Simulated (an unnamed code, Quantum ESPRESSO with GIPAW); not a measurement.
# RbHO: NMR parameters from first principles, part 2 of 2

Wanted: NMR shieldings and quadrupolar couplings for each site of RbHO.

Quantum ESPRESSO with GIPAW; PBE.

So far. Step 3 (Shieldings): In this run the largest span is that of O (site symmetry m), with principal values 122.2, 165.0 and 181.9 ppm. On O the least shielded direction lies 7° off its short bond to H. On H the most shielded direction lies 5° off its short bond to O.

## Step 4: Electric field gradients (continued)

Level of this step: DFT, PBE, plane-wave PAW, default files, scalar-relativistic, field gradients (unnamed code).

The same from gipaw.x, job efg, which warns that it leaves out the neighbours' augmentation charge. V_zz in 10²¹ V/m²:

| site | unnamed code | gipaw.x | η_Q, first | η_Q, second |
| --- | --- | --- | --- | --- |
| Rb | 3.346 | 3.221 | 0.29 | 0.28 |
| O | 14.224 | 14.158 | 0.01 | 0.00 |
| H | 4.456 | 5.438 | 0.02 | 0.03 |

Among gradients over 0.05 the ratio is farthest from one on H, by 22 %; the first column is used below.

Among nuclei of half-integer spin the second-order effect is largest for 87Rb on Rb (spin 3/2, C_Q 10.80 MHz): at 9.4 T it moves the centre of gravity of the MAS line by -174 ppm from δ_iso, and by a quarter of that at twice the field, by δ_Q = −(3/40)(C_Q/ν0)²(1 + η²/3)[I(I+1) − 3/4]/[I²(2I−1)²] × 10⁶ ppm with ν0 = 131.4 MHz.

## Step 5: NMR parameters by site

Covalently bonded atoms count as neighbours within 1.18 times the sum of their radii. Otherwise a cation's neighbours lie within 1.2 times its shortest bond (1.3 for large cations, each anion's radius taken off where they differ), and an anion's are the cations that count it.

| site | atom no. | atoms in cell | surroundings | bonds (Å) | σ_iso (ppm) | C_Q (MHz) | η_Q |
| --- | --- | --- | --- | --- | --- | --- | --- |
| Rb | 1 | 2 | RbO6 | 2.78 to 3.31 | 3002 | 10.80 | 0.29 |
| O | 3 | 2 | hydroxyl; 7 neighbours | 0.97 to 3.31 | 156.4 | -8.80 | 0.01 |
| H | 5 | 2 | bound to O | 0.973 | 24.55 | 0.308 | 0.02 |

Simulated spectrum: 17O fast MAS, 23.5 T (135.7 MHz), central transition to second order, lines broadened by 1.5 ppm; the axis counts ppm from the isotropic position of O, as −Δσ; rigid lattice, with dipolar and J couplings and satellite transitions left out.

offset (ppm), intensity and a bar:
```
     -0.7       0.00 
     -2.9       0.00 
     -5.1       0.01 
     -7.3       0.05 #
     -9.3       0.98 #############################
     -9.5       1.00 ##############################
    -11.5       0.56 #################
    -13.7       0.42 #############
    -15.7       0.36 ###########
    -17.9       0.32 ##########
    -20.1       0.30 #########
    -22.1       0.29 #########
    -24.3       0.28 ########
    -26.5       0.28 ########
    -28.6       0.28 #########
    -30.7       0.30 #########
    -32.9       0.32 ##########
    -35.0       0.36 ###########
    -37.1       0.47 ##############
    -38.9       0.76 #######################
    -39.2       0.72 #####################
    -41.4       0.07 ##
    -43.5       0.06 ##
    -45.6       0.05 ##
    -47.8       0.05 #
    -50.0       0.04 #
    -52.0       0.04 #
    -54.2       0.04 #
    -56.4       0.04 #
    -58.4       0.04 #
    -60.6       0.04 #
    -62.8       0.02 #
    -64.8       0.00 
    -67.0       0.00 
    -69.2       0.00 
    -71.2       0.00
```

Most prominent maxima (ppm: height): -9.5: 1.00, -38.9: 0.76.

Simulated spectrum: 87Rb static powder, 9.4 T (131.4 MHz), central transition to second order, lines broadened by 22 ppm; the axis counts ppm from the isotropic position of Rb, as −Δσ; rigid lattice, with dipolar and J couplings and satellite transitions left out.

offset (ppm), intensity and a bar:
```
      514       0.00 
      471       0.00 
      428       0.01 
      385       0.12 ####
      346       0.40 ############
      303       0.48 ##############
      261       0.65 ###################
      231       1.00 ##############################
      221       0.90 ###########################
      178       0.59 ##################
      136       0.50 ###############
       96       0.45 ##############
       54       0.43 #############
       11       0.52 ###############
      -32       0.51 ###############
      -71       0.51 ###############
     -114       0.51 ###############
     -157       0.52 ################
     -196       0.53 ################
     -239       0.56 #################
     -281       0.61 ##################
     -321       0.66 ####################
     -364       0.85 #########################
     -383       0.99 ##############################
     -406       0.82 #########################
     -449       0.65 ####################
     -488       0.59 ##################
     -531       0.53 ################
     -574       0.49 ###############
     -613       0.46 ##############
     -656       0.44 #############
     -699       0.40 ############
     -738       0.06 ##
     -781       0.00 
     -824       0.00 
     -863       0.00
```

Most prominent maxima (ppm: height): 231: 1.00, -383: 0.99.

## Step 6: What the settings change

Each row names what was changed: the structure as given shows what the relaxation did; another mesh tests the sampling of the zone; another functional shows how far the paramagnetic term hangs on the exchange-correlation form.

Changes of σ_iso (ppm) against the run above (PBE, cutoffs 55 and 330 Ry, mesh 4×4×3). A run is marked as doubtful where the f-sum miss passes 0.015 electrons, or that much for each three atoms in larger cells (with Tl, Pb, Hg, Bi or Sn a third of that, or a mesh spacing over 0.26 Å⁻¹), or where the susceptibility is unphysically large.

| run | f-sum miss | Rb | O | H |
| --- | --- | --- | --- | --- |
| structure as given | 0.0096 | +1.4 | +3.4 | +0.10 |
| mesh 2×2×2 (marked) | 0.36 | -137.2 | -103.6 | -1.76 |
| Wu-Cohen | 0.011 | -18.0 | -4.8 | -0.43 |

The largest move is -137.2 ppm, on Rb, from mesh 2×2×2.

## Step 7: Results

```json
{"1H shielding without shape term": "24.55 ppm", "2H size of C_Q": "0.308 MHz", "17O shielding without shape term": "156.4 ppm", "17O size of C_Q": "8.80 MHz", "87Rb shielding without shape term": "3002 ppm", "87Rb size of C_Q": "10.80 MHz"}
```

In words: 1H has one site (bound to O), with isotropic shielding 24.55 ppm (shape term left out). A shift needs a reference, δ = σ_ref − σ, fixed on measured compounds; for 1H of this kind at this level too few were at hand, or they scattered too widely about a line, so none is given. A finer mesh and a higher cutoff were not carried through on these files. The largest change with the functional is 18.0 ppm in absolute shielding; part of that drops out once each functional has its own reference line. The scalar-relativistic files are used with non-relativistic response operators, which weighs most on the heavy atoms' own shieldings. Hydrogen's values are less sure: spans of ¹H carry errors of some ppm on PAW files, the bulk susceptibility matters on its narrow scale, and it is treated as a fixed classical nucleus at 0 K. In PBE checks against another PAW code, field gradients made this way came out 2 to 6 % larger on O (three silicas and corundum) and 10 % smaller on Al (corundum alone). This build of gipaw.x prints that it is not audited and that its numbers are no references by themselves. It also reports spline_ps as false although the input sets it; why was not traced. Without spin-orbit coupling, gradients at and beside the heavy atoms are unsure.

[Banner, clock, file and message-heading lines were taken out of the pw.x and gipaw.x logs.]

[Logs are printed without paths, hosts, clocks, repeated set-up lines and the standing remarks that a program may print on its own settings, such as how far it seeks lower states.]

[Hosts, paths, dates, database ids (printed as entryN), source tags and the programs' standing remarks are cut or masked in the printed files.]

[Where no reference line passes its bar on scatter, no shift is given, so a measured shift of this compound may stand uncompared.]

[This study's Quantum ESPRESSO runs used a patched development version (8.0dev).]
